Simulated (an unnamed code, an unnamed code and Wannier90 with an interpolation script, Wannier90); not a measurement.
## G0W0 band structure of GaP (F-43m)

Wanted: quasiparticle gap and band widths of GaP (F-43m) over the whole zone.

Main program and level: unnamed code; LDA, Wannier functions and G0W0, plane waves, PAW.

**The experiments to reproduce.**

- Gap 2.25 ± 0.04 eV: optical gap from Tauc plot (fundamental, indirect); spectroscopic ellipsometry, Tauc-Lorentz fit and Tauc plot; 300 K; film (GaP layer on Si reference sample) on Si (“Assessment of GaPSb/Si tandem material association properties for photoelectrochemical cells”, 2020, arxiv:2002.02774).

## 1. Starting point

Symmetry: F-43m, No. 216, cubic system. Conventional cell: a = 5.451 Å, b = 5.451 Å, c = 5.451 Å, α = 90.00°, β = 90.00°, γ = 90.00°. Nearest to Ga lie 4 P at 2.36 Å. Nearest to P lie 4 Ga at 2.36 Å. Farther neighbours are not listed.

As a file:

```cif
data_structure
_symmetry_space_group_name_H-M 'P 1'
_symmetry_Int_Tables_number 1
_cell_length_a 3.8541
_cell_length_b 3.8541
_cell_length_c 3.8541
_cell_angle_alpha 60.000
_cell_angle_beta 60.000
_cell_angle_gamma 60.000
_cell_volume 40.48
loop_
_atom_site_label
_atom_site_type_symbol
_atom_site_fract_x
_atom_site_fract_y
_atom_site_fract_z
_atom_site_occupancy
Ga1 Ga 0.00000 0.00000 0.00000 1
P2 P 0.75000 0.75000 0.75000 1
```

The cell and positions come from the Crystallography Open Database and are kept as given unless a step says otherwise. The default PAW set here is soft_2. Its files were made with PBE.

## 2. LDA bands

The cheap functional maps the bands first; the places of the edges decide which points the dearer methods must see.

This step: DFT, LDA, plane waves, PAW.

Contents of input.yaml:

```yaml
crystal:
  lattice:
    - [0.0, 2.72525, 2.72525]
    - [2.72525, 0.0, 2.72525]
    - [2.72525, 2.72525, 0.0]
  atoms:
    - { symbol: Ga, position: [0.0, 0.0, 0.0] }
    - { symbol: P, position: [0.75, 0.75, 0.75] }
kpoints:
  mp_grid: { grid: [8, 8, 8] }
  band_path:
    path:
      - [[0.0, 0.0, 0.0], [-0.5, -0.5, 0.0], [-0.375, -0.375, 0.25]]
      - [[-0.375, 0.0, 0.375], [0.0, 0.0, 0.0], [0.0, 0.0, 0.5], [-0.5, -0.25, 0.25], [-0.5, -0.5, 0.0]]
    npoints: 10
hamiltonian:
  xc: lda
scf:
  occupations: { method: fermi_dirac, width: 0.02 }
  n_extra_bands: 30
output:
  eigenvalues: true
  fatbands: true
  write_density: true
  write_potential: true
  elf: true
  volumetric_format: npy
```

Started as:

```
$ dft run input.yaml --threads 12 --pin off --max-ram 22118MiB --backend cpu --events-out ev --progress --plain --runs-dir out
```

Numbers of over 12 decimals in the logs are rounded to 6 here.

What it wrote:

```text
scf.n_extra_bands = 30 over 9 filled bands (N_el = 18.0): the run solves 39 bands
Engine: dft, aarch64-unknown-linux-gnu
Pseudopotentials: kind: paw
Pseudopotential: Ga, paw, valence charge 13, recommended cutoff 420 eV (normal), Ga.paw
Pseudopotential: P, paw, valence charge 5, recommended cutoff 420 eV (normal), P.paw
Functional definition: SPW92
  exchange = slater_x
  correlation = pw_c
Crystal: 2 atoms, lattice volume = 40.481 Å³
Basis set: ecut = 420 eV, 749 PW (Γ)
Bands: 39, of which v1, the nominal top of the filled ones, is band 9 counted from 1 (8 counted from 0)
Symmetry: 24 space group operations
Space group: F-43m (ITA 216), of the structure as read, at distance tolerance 3.4e-5 Å
k-points: 29 of 512 (time reversal used)
Non-local potential: Ga, projectors of the file, l = 0: 2, l = 1: 2, l = 2: 3, l = 3: 1
Non-local potential: P, projectors of the file, l = 0: 2, l = 1: 2, l = 2: 2
PAW form: soft (Blöchl's): semilocal exchange-correlation on the pseudo side does not see the compensation charge
PAW frozen core: Ga, regenerated for the run's functional, and the local potential with it (the file was generated under x = pbe(κ = 0.804, μ = 0.219515), c = pbe(β = 0.066725))
PAW frozen core: P, regenerated for the run's functional, and the local potential with it (the file was generated under x = pbe(κ = 0.804, μ = 0.219515), c = pbe(β = 0.066725))
PAW one-centre angular grid: Ga, 590 points (default); XC on 64 Gauss nodes
PAW one-centre angular grid: P, 110 points (default); XC on 64 Gauss nodes
Initial density: superposition of atomic densities (neutral atoms: chi_scale 0, normalization atom), corrected by the library's trained network
Initial wavefunctions: pseudopotential atomic-orbital guess
Functional: x = slater, c = lda
SCF iter   1: F=—  HF=-4433.759639 eV  |F-HF|=—  |Δ(HF+E_count)|=         —  Δρ=6.32e-3  dr2=1.72e-2  ethr=1.77e-3  ⟨swp⟩=6.2  Hψ=6251  notcnv=0  defer=192
preconditioner: auto → none  [insulator: Δε(μ)=1.434 eV  Ē_g=33.222 eV  σ=0.020 eV  W_gap=1.00  n_scr=14 (ndim 8)  ℏωp=24.8 eV  f_vac=0.011  D(μ)=0.00/eV (n_scr^D=0)  ε∞_Penn≈1.6]
SCF iter   2: F=—  HF=-4433.754666 eV  |F-HF|=—  |Δ(HF+E_count)|=   4.97e-3  Δρ=3.17e-3  dr2=1.82e-3  ethr=9.56e-5  ⟨swp⟩=2.0  Hψ=1529  notcnv=0  defer=680
SCF iter   3: F=—  HF=-4433.754118 eV  |F-HF|=—  |Δ(HF+E_count)|=   5.48e-4  Δρ=1.01e-3  dr2=3.00e-4  ethr=1.01e-5  ⟨swp⟩=2.0  Hψ=877  notcnv=0  defer=692
SCF iter   4: F=—  HF=-4433.754010 eV  |F-HF|=—  |Δ(HF+E_count)|=   1.08e-4  Δρ=3.81e-4  dr2=2.70e-5  ethr=1.67e-6  ⟨swp⟩=2.1  Hψ=751  notcnv=0  defer=692
SCF iter   5: F=—  HF=-4433.754006 eV  |F-HF|=—  |Δ(HF+E_count)|=   3.44e-6  Δρ=1.99e-5  dr2=1.01e-7  ethr=1.50e-7  ⟨swp⟩=2.1  Hψ=543  notcnv=0  defer=692
SCF iter   6: F=-4433.754006 eV  HF=-4433.754006 eV  |F-HF|=5.16e-9  |Δ(HF+E_count)|=   1.38e-8  Δρ=4.12e-6  dr2=6.81e-9  ethr=5.56e-10  ⟨swp⟩=9.8  Hψ=6865  notcnv=0
SCF 1 converged in 6 iterations: F = -4433.754006 eV  dr2 = 6.81e-9
[...]
NSCF: frozen V_eff on 62 k-points
SCF converged after 6 iterations
Free energy (F): -4433.754006 eV
Harris-Foulkes:  -4433.754006 eV  (|F-HF|=5.16e-9)
Internal energy: -4433.754006 eV  (E = F + TS)
E sigma→0 (E₀):  -4433.754006 eV
Fermi energy:    7.573654 eV
--- Per-component energies (eV) ---
  E_band       = -64.447234
  E_kinetic    = 186.636773
  E_local      = -2205.927917  (includes V_loc(G=0)·N_el)
  E_nonlocal   = 462.001002
  E_hartree    = 1017.402499
  E_xc         = -130.095701
  E_vxc        = -119.630198  (∫ρ·V_xc dr)
  E_paw        = -2452.971434  (= ΣΔE_a)
  E_vpaw       = -422.334566  (= ΣTr[D̂ρ^β])
  E_aug_tail   = -0.000116  (compensation charges beyond the density's cutoff)
  E_ewald      = -1312.644944
  E_core_change = 1.845831  (= ΣΔE_core)
  E_smearing   = -0.000000  (= −TS)
  E_closure    = 0.000000  (closes the sum)
  Σ components = -4433.754006   (vs F -4433.754006, Δ=0.00e0)
--- Band table (eV; the first three rows and the last of 29) ---
  k-point 0: bands = [... 5 lower, -5.6784, 6.8411, 6.8411, 6.8411, 8.4498, 10.6273, 10.6273, 10.6273, ... 26 higher]
  k-point 1: bands = [... 5 lower, -5.4762, 5.1631, 6.6069, 6.6069, 9.1204, 10.9795, 10.9795, 11.1779, ... 26 higher]
  k-point 2: bands = [... 5 lower, -4.9014, 2.9037, 6.1692, 6.1692, 8.8286, 11.4879, 11.4879, 13.0179, ... 26 higher]
  k-point 28: bands = [... 5 lower, -2.5836, 0.1961, 3.2200, 3.3672, 11.4297, 11.6027, 12.7992, 12.8416, ... 26 higher]
```

The job ended after 1.9 s (12 threads of Arm Neoverse V2, shared host; peak memory 0.41 GiB).

This step gave:

```yaml
filled_bands: 9
gap: 1.448 eV
valence_top_at: Γ
conduction_bottom_at: k = (-0.450, -0.450, 0.000)
least_direct_gap: 1.609 eV
```

The gap is indirect, with the least direct gap 0.16 eV higher.

Valence density in the ac plane of a cell with a along [110], b along [-110] and c along [001] of the cube at fractional y = 0.000, with atoms of Ga and P within 0.2 Å of it. It is the smooth field of the valence electrons, not physical close to the nuclei.

Ten steps, logarithmic in the rise over the least value, from '_' (0 e/Å³) to '@' (35 e/Å³), each cell a mean:
```
%%++::__________..--##%%++::__________..--##
==::..____________..--==::..____________..--
....________________......________________..
____________________________________________
____________________________________________
____________________________________________
____________________________________________
____________________________________________
________........______________........______
______..::::::....__________..::::::....____
____..::..__..::..________..::..__..::..____
__....::::__..::....____....::::__..::....__
::....::::::::::::..::::....::::::::::::..::
**==::............::++**==::............::++
@@**::............==%%@@**::............==%%
```
Columns run along a (7.7 Å), rows up along c (5.5 Å), edges of the conventional cell, whose origin can differ from the input's. Atoms in or near the plane, at fractional coordinates: Ga at (0.50, 0.00), Ga at (0.00, 0.00), P at (0.75, 0.25), P at (0.25, 0.25).

Electrostatic potential energy in the ac plane of a cell with a along [110], b along [-110] and c along [001] of the cube at fractional y = 0.000, with atoms of Ga and P within 0.2 Å of it. With pseudopotentials it is smooth inside the atoms' cores, unlike the true potential.

Ten even steps from '_' (-57 eV) to '@' (11 eV), each cell a mean:
```
**++##@@@@@@@@@@%%******++##@@@@@@@@@@%%****
****%%@@@@@@@@@@%%##******%%@@@@@@@@@@%%##**
%%%%@@@@@@@@@@@@@@@@%%%%%%@@@@@@@@@@@@@@@@%%
@@@@@@@@@@@@@@@@@@@@@@@@@@@@@@@@@@@@@@@@@@@@
@@@@@@@@@@@@@@@@@@@@@@@@@@@@@@@@@@@@@@@@@@@@
@@@@@@@@@@@@@@@@@@@@@@@@@@@@@@@@@@@@@@@@@@@@
@@@@@@@@@@@@@@@@@@@@@@@@@@@@@@@@@@@@@@@@@@@@
@@@@@@@@@@@@@@@@@@@@@@@@@@@@@@@@@@@@@@@@@@@@
@@@@@@@@%%##%%%%@@@@@@@@@@@@@@%%##%%%%@@@@@@
@@@@@@%%==::--**%%@@@@@@@@@@%%==::--**%%@@@@
@@@@@@**..____--%%@@@@@@@@@@**..____--%%@@@@
@@@@%%**..____--%%@@@@@@@@%%**..____--%%@@@@
####%%##==::--**%%%%######%%##==::--**%%%%##
++**##%%%%####%%%%**++++**##%%%%####%%%%**++
**++**%%@@@@@@@@##******++**%%@@@@@@@@##****
```
Columns run along a (7.7 Å; values clipped at the 3rd and 97th percentile), rows up along c (5.5 Å), edges of the conventional cell, whose origin can differ from the input's. Atoms in or near the plane, at fractional coordinates: Ga at (0.50, 0.00), Ga at (0.00, 0.00), P at (0.75, 0.25), P at (0.25, 0.25).

## 3. Overlaps and projections on 16×16×16

This step: overlaps and projections of LDA states for Wannier90, plane waves, PAW.

input.yaml, the sections that differ from step 2:

```yaml
kpoints:
  mp_grid: { grid: [8, 8, 8] }
scf:
  occupations: { method: fixed }
  n_extra_bands: 30
output:
  wannier:
    kmesh: [16, 16, 16]
    projections:
      - { species: Ga, l: s, shell: 4 }
      - { species: Ga, l: p, shell: 4 }
      - { species: P, l: p, shell: 3 }
    minimise: false
    seedname: w
    disentanglement: { window: [-0.16, 18.73], frozen_window: [-0.16, 10.59] }
# crystal, hamiltonian: as in step 2
```

What it wrote:

```text
[...]
Crystal: 2 atoms, lattice volume = 40.481 Å³
Basis set: ecut = 420 eV, 749 PW (Γ)
Bands: 39, of which v1, the nominal top of the filled ones, is band 9 counted from 1 (8 counted from 0)
Symmetry: 24 space group operations
[...]
k-points: 29 of 512 (time reversal used)
[...]
--- Band table (eV; the first three rows and the last of 29) ---
  k-point 0: bands = [... 5 lower, -5.6784, 6.8411, 6.8411, 6.8411, 8.4498, 10.6273, 10.6273, 10.6273, ... 26 higher]
  k-point 1: bands = [... 5 lower, -5.4762, 5.1631, 6.6069, 6.6069, 9.1205, 10.9795, 10.9795, 11.1779, ... 26 higher]
  k-point 2: bands = [... 5 lower, -4.9014, 2.9037, 6.1692, 6.1692, 8.8287, 11.4879, 11.4879, 13.0180, ... 26 higher]
  k-point 28: bands = [... 5 lower, -2.5836, 0.1961, 3.2200, 3.3672, 11.4297, 11.6027, 12.7992, 12.8416, ... 26 higher]
[key lines of the parts left out:]
SCF converged after 6 iterations
Free energy (F): -4433.754006 eV
Fermi energy:    6.841103 eV
```

It took 9 s on 12 threads; peak memory 2.7 GiB.

[end of part 1 of 3]

[Paths, hosts, dates, memory and timing lines, banners, echoed tables and standing remarks are left out of the program output.]

[Logs are printed without paths, hosts, clocks, repeated set-up lines and the standing remarks that a program may print on its own settings, such as how far it seeks lower states.]

[Runs of the session that timed out or met a known fault of the program may be left out.]

[Hosts, paths, dates, database ids (printed as entryN), source tags and the programs' standing remarks are cut or masked in the printed files.]
